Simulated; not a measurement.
## The substitutional impurity Sb_Al in Al2O3 (R-3c) at charge 0

Aim: the structure, spin and electronic states of Sb_Al in Al2O3 (R-3c) with charge 0. The model is a cell of 80 host atoms with 1 Al taken out and 1 Sb put in.

Program: an electronic-structure code. Level of theory: plane-wave PAW DFT, PBEsol; relaxation and single points of a defect supercell. Results are calculated unless marked as measured.

## Step 1: The starting structure

The cell holds 80 atoms: 31 Al, 1 Sb and 48 O. Cell: a = 10.278 Å, b = 10.278 Å, c = 10.278 Å, α = 55.3°, β = 55.3°, γ = 55.3°. It derives from Al2O3 (space group R-3c). Nearest the centre at fractional (0.426, 0.426, 0.426): Sb2 at 0.00 Å, O49 at 1.86 Å, O20 at 1.86 Å, O26 at 1.86 Å, O47 at 1.97 Å, O25 at 1.97 Å, O18 at 1.97 Å, Al1 at 2.66 Å.

Known beforehand: the electronic dielectric constant, (3.29, 3.29, 3.26), and the static one, (9.66, 9.66, 11.75), from a response run on this crystal (DFPT, PBEsol) at that run's own cell.

The cell's shortest repeat is 9.5 Å.

## Step 2: Relaxing the atoms, PBEsol

Each atom starts 0.05 Å or so off its site in a random direction: a symmetric start keeps its symmetry, and would miss off-centre moves and Jahn–Teller distortions. Forces are taken at one point at (¼, ¼, ¼).

Contents of q0.relax/input.yaml:

```yaml
crystal:
  lattice:
    - [4.77330533, 2.75586912, 8.67524507]
    - [-4.77330533, 2.75586912, 8.67524507]
    - [0.0, -5.51173823, 8.67524507]
  atoms:
    - { symbol: Al, position: [0.3239766, 0.3239766, 0.3239766] }
    - { symbol: Sb, position: [0.4260234, 0.4260234, 0.4260234] }
    - { symbol: Al, position: [0.0739766, 0.0739766, 0.0739766] }
    - { symbol: Al, position: [0.1760234, 0.1760234, 0.1760234] }
    - { symbol: O, position: [0.22208415, 0.02791585, 0.375] }
    - { symbol: O, position: [0.47208415, 0.125, 0.27791585] }
    - { symbol: O, position: [0.02791585, 0.375, 0.22208415] }
    - { symbol: O, position: [0.375, 0.22208415, 0.02791585] }
    - { symbol: O, position: [0.125, 0.27791585, 0.47208415] }
    - { symbol: O, position: [0.27791585, 0.47208415, 0.125] }
    - { symbol: Al, position: [0.3239766, 0.3239766, 0.8239766] }
    - { symbol: Al, position: [0.4260234, 0.4260234, 0.9260234] }
    - { symbol: Al, position: [0.0739766, 0.0739766, 0.5739766] }
    - { symbol: Al, position: [0.1760234, 0.1760234, 0.6760234] }
    - { symbol: O, position: [0.22208415, 0.02791585, 0.875] }
    - { symbol: O, position: [0.47208415, 0.125, 0.77791585] }
    - { symbol: O, position: [0.02791585, 0.375, 0.72208415] }
    - { symbol: O, position: [0.375, 0.22208415, 0.52791585] }
    - { symbol: O, position: [0.125, 0.27791585, 0.97208415] }
    - { symbol: O, position: [0.27791585, 0.47208415, 0.625] }
    - { symbol: Al, position: [0.3239766, 0.8239766, 0.3239766] }
    - { symbol: Al, position: [0.4260234, 0.9260234, 0.4260234] }
    - { symbol: Al, position: [0.0739766, 0.5739766, 0.0739766] }
    - { symbol: Al, position: [0.1760234, 0.6760234, 0.1760234] }
    - { symbol: O, position: [0.22208415, 0.52791585, 0.375] }
    - { symbol: O, position: [0.47208415, 0.625, 0.27791585] }
    - { symbol: O, position: [0.02791585, 0.875, 0.22208415] }
    - { symbol: O, position: [0.375, 0.72208415, 0.02791585] }
    - { symbol: O, position: [0.125, 0.77791585, 0.47208415] }
    - { symbol: O, position: [0.27791585, 0.97208415, 0.125] }
    - { symbol: Al, position: [0.3239766, 0.8239766, 0.8239766] }
    - { symbol: Al, position: [0.4260234, 0.9260234, 0.9260234] }
    - { symbol: Al, position: [0.0739766, 0.5739766, 0.5739766] }
    - { symbol: Al, position: [0.1760234, 0.6760234, 0.6760234] }
    - { symbol: O, position: [0.22208415, 0.52791585, 0.875] }
    - { symbol: O, position: [0.47208415, 0.625, 0.77791585] }
    - { symbol: O, position: [0.02791585, 0.875, 0.72208415] }
    - { symbol: O, position: [0.375, 0.72208415, 0.52791585] }
    - { symbol: O, position: [0.125, 0.77791585, 0.97208415] }
    - { symbol: O, position: [0.27791585, 0.97208415, 0.625] }
    - { symbol: Al, position: [0.8239766, 0.3239766, 0.3239766] }
    - { symbol: Al, position: [0.9260234, 0.4260234, 0.4260234] }
    - { symbol: Al, position: [0.5739766, 0.0739766, 0.0739766] }
    - { symbol: Al, position: [0.6760234, 0.1760234, 0.1760234] }
    - { symbol: O, position: [0.72208415, 0.02791585, 0.375] }
    - { symbol: O, position: [0.97208415, 0.125, 0.27791585] }
    - { symbol: O, position: [0.52791585, 0.375, 0.22208415] }
    - { symbol: O, position: [0.875, 0.22208415, 0.02791585] }
    - { symbol: O, position: [0.625, 0.27791585, 0.47208415] }
    - { symbol: O, position: [0.77791585, 0.47208415, 0.125] }
    - { symbol: Al, position: [0.8239766, 0.3239766, 0.8239766] }
    - { symbol: Al, position: [0.9260234, 0.4260234, 0.9260234] }
    - { symbol: Al, position: [0.5739766, 0.0739766, 0.5739766] }
    - { symbol: Al, position: [0.6760234, 0.1760234, 0.6760234] }
    - { symbol: O, position: [0.72208415, 0.02791585, 0.875] }
    - { symbol: O, position: [0.97208415, 0.125, 0.77791585] }
    - { symbol: O, position: [0.52791585, 0.375, 0.72208415] }
    - { symbol: O, position: [0.875, 0.22208415, 0.52791585] }
    - { symbol: O, position: [0.625, 0.27791585, 0.97208415] }
    - { symbol: O, position: [0.77791585, 0.47208415, 0.625] }
    - { symbol: Al, position: [0.8239766, 0.8239766, 0.3239766] }
    - { symbol: Al, position: [0.9260234, 0.9260234, 0.4260234] }
    - { symbol: Al, position: [0.5739766, 0.5739766, 0.0739766] }
    - { symbol: Al, position: [0.6760234, 0.6760234, 0.1760234] }
    - { symbol: O, position: [0.72208415, 0.52791585, 0.375] }
    - { symbol: O, position: [0.97208415, 0.625, 0.27791585] }
    - { symbol: O, position: [0.52791585, 0.875, 0.22208415] }
    - { symbol: O, position: [0.875, 0.72208415, 0.02791585] }
    - { symbol: O, position: [0.625, 0.77791585, 0.47208415] }
    - { symbol: O, position: [0.77791585, 0.97208415, 0.125] }
    - { symbol: Al, position: [0.8239766, 0.8239766, 0.8239766] }
    - { symbol: Al, position: [0.9260234, 0.9260234, 0.9260234] }
    - { symbol: Al, position: [0.5739766, 0.5739766, 0.5739766] }
    - { symbol: Al, position: [0.6760234, 0.6760234, 0.6760234] }
    - { symbol: O, position: [0.72208415, 0.52791585, 0.875] }
    - { symbol: O, position: [0.97208415, 0.625, 0.77791585] }
    - { symbol: O, position: [0.52791585, 0.875, 0.72208415] }
    - { symbol: O, position: [0.875, 0.72208415, 0.52791585] }
    - { symbol: O, position: [0.625, 0.77791585, 0.97208415] }
    - { symbol: O, position: [0.77791585, 0.97208415, 0.625] }
  host:
    repeats: [2, 2, 2]
    atoms:
      - { symbol: Al, position: [0.6479532, 0.6479532, 0.6479532] }
      - { symbol: Al, position: [0.8520468, 0.8520468, 0.8520468] }
      # ... 8 more atoms of the perfect host
basis:
  ecutwfc: 420
  xc_grid: 2
hamiltonian:
  xc: pbesol
  pseudopotentials: { kind: paw, paw: { folder: soft_1 }, xc_functional: pbe }
kpoints:
  mp_grid: { grid: [1, 1, 1], shift: [0.25, 0.25, 0.25] }
scf:
  occupations: { method: fixed }
  max_iter: 60
output:
  forces: true
  charged_corrections:
    epsilon: [3.29, 3.29, 3.26]
    static_epsilon: [9.66, 9.66, 11.75]
    defect_position: [0.426023, 0.426023, 0.426023]
relax:
  f_tol: 0.02
  max_steps: 80
  random_displacement: { amplitude: 0.05, seed: 5411 }
checkpoint:
  write: "../q0.relax.run"
  compress: false
  write_wavefunctions: true
  write_every: 100000
```

The run is started by

```console
$ dft run input.yaml --threads 4 --pin off --max-ram 7536MiB --backend cpu --events-out ev --progress --plain --runs-dir out
```

Numbers of over 12 decimals in the logs are rounded to 6 here.

Log:

```text
[... repeated set-up lines and file paths are left out, and long positions are rounded to six places ...]
Engine: dft, aarch64-unknown-linux-gnu
Pseudopotentials: kind: paw
Pseudopotential: Al, paw, valence charge 3, recommended cutoff 420 eV (normal), soft_1/Al.paw
Pseudopotential: Sb, paw, valence charge 15, recommended cutoff 420 eV (normal), soft_1/Sb.paw
Pseudopotential: O, paw, valence charge 6, recommended cutoff 420 eV (normal), soft_1/O.paw
Functional definition: PBEsol
  exchange = pbesol_x
  correlation = pbesol_c
Crystal: 80 atoms, lattice volume = 684.717 Å³
Basis set: ecut = 420 eV, 13355 PW (Γ), exchange–correlation on 144×144×144 points (8 copies of the dense FFT grid, shifted against one another)
Bands: 278, of which v1, the nominal top of the filled ones, is band 198 counted from 1 (197 counted from 0)
Symmetry: 1 space group operations
k-points: 1
Non-local potential: Al, projectors of the file, l = 0: 2, l = 1: 2, l = 2: 1
Non-local potential: Sb, projectors of the file, l = 0: 2, l = 1: 2, l = 2: 2, l = 3: 1
Non-local potential: O, projectors of the file, l = 0: 2, l = 1: 2, l = 2: 1
PAW form: soft (Blöchl's): semilocal exchange-correlation on the pseudo side does not see the compensation charge
PAW frozen core: Al, regenerated for the run's functional, and the local potential with it (the file was generated under x = pbe(κ = 0.804, μ = 0.219515), c = pbe(β = 0.066725))
PAW frozen core: Sb, regenerated for the run's functional, and the local potential with it (the file was generated under x = pbe(κ = 0.804, μ = 0.219515), c = pbe(β = 0.066725))
PAW frozen core: O, regenerated for the run's functional, and the local potential with it (the file was generated under x = pbe(κ = 0.804, μ = 0.219515), c = pbe(β = 0.066725))
PAW one-centre angular grid: Al, 110 points (default); XC on 64 Gauss nodes
PAW one-centre angular grid: Sb, 590 points (default); XC on 64 Gauss nodes
PAW one-centre angular grid: O, 110 points (default); XC on 64 Gauss nodes
Initial density: superposition of atomic densities (chi_scale 0.1, normalization cell, long waves kept (reshape's long-wave potential 0.36 eV rms))
Initial wavefunctions: pseudopotential atomic-orbital guess
Functional: x = pbesol(κ = 0.804, μ = 0.123457), c = pbesol(β = 0.046)
SCF iter   1: F=—  HF=-49726.348646 eV  |F-HF|=—  |Δ(HF+E_count)|=         —  Δρ=1.18e-1  dr2=9.26e1  ethr=3.10e-3  ⟨swp⟩=5.0  Hψ=900  notcnv=0  defer=78
preconditioner: auto → Resta (q_TF=auto, 2.490 Å⁻¹)  ε∞=3.3  [insulator: Δε(μ)=2.471 eV  Ē_g=18.260 eV  n_scr=174 (ndim 8)  ℏωp=27.9 eV  f_vac=0.000  ε∞_Penn≈3.3]
SCF iter   2: F=—  HF=-49701.342695 eV  |F-HF|=—  |Δ(HF+E_count)|=    2.50e1  Δρ=4.11e-2  dr2=6.20e0  ethr=3.10e-3  ⟨swp⟩=3.0  Hψ=491  notcnv=0  defer=78
SCF iter   3: F=—  HF=-49699.912069 eV  |F-HF|=—  |Δ(HF+E_count)|=    1.43e0  Δρ=2.00e-2  dr2=1.59e0  ethr=1.57e-3  ⟨swp⟩=2.0  Hψ=204  notcnv=0  defer=78
SCF iter   4: F=—  HF=-49699.611615 eV  |F-HF|=—  |Δ(HF+E_count)|=   3.00e-1  Δρ=2.12e-3  dr2=3.07e-2  ethr=4.02e-4  ⟨swp⟩=3.0  Hψ=433  notcnv=0  defer=78
SCF iter   5: F=—  HF=-49699.610672 eV  |F-HF|=—  |Δ(HF+E_count)|=   9.43e-4  Δρ=9.47e-4  dr2=5.10e-3  ethr=7.75e-6  ⟨swp⟩=3.0  Hψ=404  notcnv=0  defer=78
SCF iter   6: F=—  HF=-49699.612687 eV  |F-HF|=—  |Δ(HF+E_count)|=   2.01e-3  Δρ=5.67e-4  dr2=1.79e-3  ethr=1.29e-6  ⟨swp⟩=2.0  Hψ=473  notcnv=0  defer=78
SCF iter   7: F=—  HF=-49699.612646 eV  |F-HF|=—  |Δ(HF+E_count)|=   4.07e-5  Δρ=9.34e-5  dr2=7.85e-5  ethr=4.51e-7  ⟨swp⟩=2.0  Hψ=396  notcnv=0  defer=78
SCF iter   8: F=—  HF=-49699.612671 eV  |F-HF|=—  |Δ(HF+E_count)|=   2.54e-5  Δρ=6.02e-5  dr2=1.94e-5  ethr=2.53e-9  ⟨swp⟩=5.0  Hψ=872  notcnv=0
SCF iter   9: F=-49699.612668 eV  HF=-49699.612669 eV  |F-HF|=7.69e-7  |Δ(HF+E_count)|=   2.27e-6  Δρ=1.36e-5  dr2=1.54e-6  ethr=2.53e-9  ⟨swp⟩=4.0  Hψ=871  notcnv=0
SCF 1 converged in 9 iterations: F = -49699.612668 eV  dr2 = 1.54e-6
  greatest PAW one-centre occupation: 1.000 electrons in one spin orbital (limit 2), on the Sb atom at site 1 (counted from 0), in its partial waves of l = 2
relax step   1: F+E_penalty+E_count = -49699.61266840 eV  Δ(F+E_penalty+E_count) = +0.000e0 eV  max|allowed force component| = 7.053e0 eV/Å  Δτ_max = 0.0000 Å  (9 SCF iters, dr2 threshold 1.00e-5 eV, accepted)
[... the SCF cycles and remarks between the steps are left out from here to the last step ...]
relax step   2: F+E_penalty+E_count = -49704.64145323 eV  Δ(F+E_penalty+E_count) = -5.029e0 eV  max|allowed force component| = 3.470e0 eV/Å  Δτ_max = 0.1867 Å  (6 SCF iters, dr2 threshold 1.00e-4 eV, accepted)
relax step   3: F+E_penalty+E_count = -49706.39736422 eV  Δ(F+E_penalty+E_count) = -1.756e0 eV  max|allowed force component| = 9.237e-1 eV/Å  Δτ_max = 0.1635 Å  (6 SCF iters, dr2 threshold 1.00e-4 eV, accepted)
relax step   4: F+E_penalty+E_count = -49706.54399778 eV  Δ(F+E_penalty+E_count) = -1.466e-1 eV  max|allowed force component| = 2.886e-1 eV/Å  Δτ_max = 0.0615 Å  (5 SCF iters, dr2 threshold 6.05e-5 eV, accepted)
relax step   5: F+E_penalty+E_count = -49706.54911884 eV  Δ(F+E_penalty+E_count) = -5.121e-3 eV  max|allowed force component| = 2.858e-2 eV/Å  Δτ_max = 0.0166 Å  (5 SCF iters, dr2 threshold 5.90e-6 eV, accepted)
SCF iter   1: F=—  HF=-49706.548990 eV  |F-HF|=—  |Δ(HF+E_count)|=         —  Δρ=1.56e-4  dr2=2.05e-4  ethr=7.11e-7  ⟨swp⟩=4.0  Hψ=537  notcnv=0  defer=78
SCF iter   2: F=—  HF=-49706.548940 eV  |F-HF|=—  |Δ(HF+E_count)|=   4.99e-5  Δρ=6.89e-5  dr2=3.65e-5  ethr=5.17e-8  ⟨swp⟩=2.0  Hψ=484  notcnv=0  defer=77
SCF iter   3: F=—  HF=-49706.549396 eV  |F-HF|=—  |Δ(HF+E_count)|=   4.56e-4  Δρ=2.04e-5  dr2=2.50e-6  ethr=9.23e-9  ⟨swp⟩=2.0  Hψ=401  notcnv=0  defer=75
SCF iter   4: F=—  HF=-49706.549396 eV  |F-HF|=—  |Δ(HF+E_count)|=   3.41e-7  Δρ=1.06e-5  dr2=5.88e-7  ethr=6.31e-10  ⟨swp⟩=2.0  Hψ=399  notcnv=0  defer=75
SCF iter   5: F=-49706.549396 eV  HF=-49706.549396 eV  |F-HF|=1.07e-8  |Δ(HF+E_count)|=   1.41e-7  Δρ=2.09e-6  dr2=2.88e-8  ethr=2.53e-11  ⟨swp⟩=3.0  Hψ=875  notcnv=0
SCF 6 converged in 5 iterations: F = -49706.549396 eV  dr2 = 2.88e-8
relax step   6: F+E_penalty+E_count = -49706.54939583 eV  Δ(F+E_penalty+E_count) = -2.770e-4 eV  max|allowed force component| = 3.398e-3 eV/Å  Δτ_max = 0.0025 Å  (5 SCF iters, accepted)
NSCF: frozen V_eff on 1 k-points
the band table was solved once a step of the walk had ended and its energy, with any forces and stress, was formed, with the checks that follow a solve (1429 applications of the Hamiltonian). They found nothing against the state; [...]
SCF converged after 5 iterations
Free energy (F): -49706.549396 eV
Harris-Foulkes:  -49706.549396 eV  (|F-HF|=1.07e-8)
Internal energy: -49706.549396 eV  (E = F + TS)
E sigma→0 (E₀):  -49706.549396 eV
Fermi energy:    10.491189 eV
--- Per-component energies (eV) ---
  E_band       = 401.726799
  E_kinetic    = 9252.534679
  E_local      = -17264.897852  (includes V_loc(G=0)·N_el)
  E_nonlocal   = 3212.275065
  E_hartree    = 6630.017873
  E_xc         = -4749.051389
  E_vxc        = -5486.084454  (∫ρ·V_xc dr)
  E_paw        = -26186.888851  (= ΣΔE_a)
  E_vpaw       = -2572.174057  (= ΣTr[D̂ρ^β])
  E_aug_tail   = 0.038186  (compensation charges beyond the density's cutoff)
  E_ewald      = -20603.196093
  E_core_change = 2.618986  (= ΣΔE_core)
  E_smearing   = -0.000000  (= −TS)
  E_closure    = 0.000000  (closes the sum)
  Σ components = -49706.549396   (vs F -49706.549396, Δ=0.00e0)
--- Forces (eV/Å), atoms counted from 1 ---
  atom   1  Al     0.00006403     0.00010619    -0.00224713
  atom   2  Sb    -0.00010015    -0.00002842     0.00013717
  [... 15 atoms left out ...]
  atom  18  O     -0.00019030     0.00339833     0.00128657
  [... 1 atom left out ...]
  atom  20  O      0.00031762    -0.00094663     0.00022692
  [... 4 atoms left out ...]
  atom  25  O      0.00315277    -0.00169736     0.00148933
  atom  26  O     -0.00111882     0.00012665     0.00029259
  [... 20 atoms left out ...]
  atom  47  O     -0.00297407    -0.00176938     0.00126971
  [... 1 atom left out ...]
  atom  49  O      0.00095824     0.00099061     0.00052605
  [... 3 atoms left out ...]
  atom  53  Al    -0.00128702     0.00162876     0.00041995
  [... 9 atoms left out ...]
  atom  63  Al    -0.00082354    -0.00200475     0.00045217
  [... 17 atoms left out ...]
  max |Σ_I F_I| component: 7.78e-6 eV/Å
--- Band table (eV) ---
  k-point 0: bands = ["-18.7526", "-18.7526", "-18.7074", "-18.6913", [... 270 left out ...] "20.8108", "20.8611", "20.8849", "21.0275"]
--- Relaxed structure (6 steps of the walk, 6 accepted, 0 SCFs on fresh bases) ---
  F+E_penalty+E_count = -49706.54939583 eV   max|allowed force component| = 3.398e-3 eV/Å
  atoms:
    - { symbol: Al, position: [0.324807, 0.325175, 0.325028] }
    - { symbol: Sb, position: [0.437203, 0.437571, 0.437423] }
    [... 15 atoms left out ...]
    - { symbol: O, position: [0.378998, 0.210322, 0.529088] }
    [... 1 atom left out ...]
    - { symbol: O, position: [0.239249, 0.470968, 0.664782] }
    [... 4 atoms left out ...]
    - { symbol: O, position: [0.209952, 0.529236, 0.379217] }
    - { symbol: O, position: [0.470603, 0.664926, 0.239468] }
    [... 20 atoms left out ...]
    - { symbol: O, position: [0.528869, 0.379365, 0.210176] }
    [... 1 atom left out ...]
    - { symbol: O, position: [0.664554, 0.239619, 0.470822] }
    [... 3 atoms left out ...]
    - { symbol: Al, position: [0.580315, 0.063494, 0.575035] }
    [... 9 atoms left out ...]
    - { symbol: Al, position: [0.574817, 0.580682, 0.063346] }
    [... 17 atoms left out ...]
```

The job ended after 50 s (4 threads of Arm Neoverse V2, shared host; peak memory 1.4 GiB; 3.1 min of CPU time).

Step by step:

```csv
step,energy less that of the first step (eV),largest force component (eV/Å)
1,0.0000,7.0530
2,-5.0288,3.4699
3,-6.7847,0.9237
4,-6.9313,0.2886
5,-6.9365,0.0286
6,-6.9367,0.0034
```

The atoms that moved most (Å, from the sites as typed, ahead of the random displacement, the mean shift of all atoms taken out):

```csv
atom,dx,dy,dz,length
O20,-0.177,-0.329,0.003,0.374
O26,-0.196,0.318,0.003,0.374
O49,0.373,0.011,0.003,0.374
Sb2,0.000,0.000,0.299,0.299
O25,-0.062,-0.053,-0.054,0.098
O18,0.077,-0.028,-0.054,0.098
O47,-0.015,0.080,-0.054,0.098
O76,-0.072,-0.054,-0.019,0.092
```

The largest force component ends at 0.0034 eV/Å, within the tolerance of 0.02 eV/Å. The energy fell by 6.94 eV, counted from the randomly displaced start.

Neighbours of Sb2 at the end:

```csv
atom,distance (Å)
O49,2.104
O26,2.104
O20,2.105
O47,2.269
O18,2.269
O25,2.269
Al1,2.925
Al33,2.949
Al63,2.949
Al53,2.949
```

(Part 1 of 2 ends here.)

[Logs are printed without paths, hosts, clocks, repeated set-up lines and the standing remarks that a program may print on its own settings, such as how far it seeks lower states.]

[Hosts, paths, dates, database ids (printed as entryN), source tags and the programs' standing remarks are cut or masked in the printed files.]

[A defect's name tells the site on which it was built; relaxed atoms can leave that site.]

[For some hosts the program warned that the k-mesh of the response run may be too coarse for force constants and the static dielectric constant; such warnings are not shown here.]
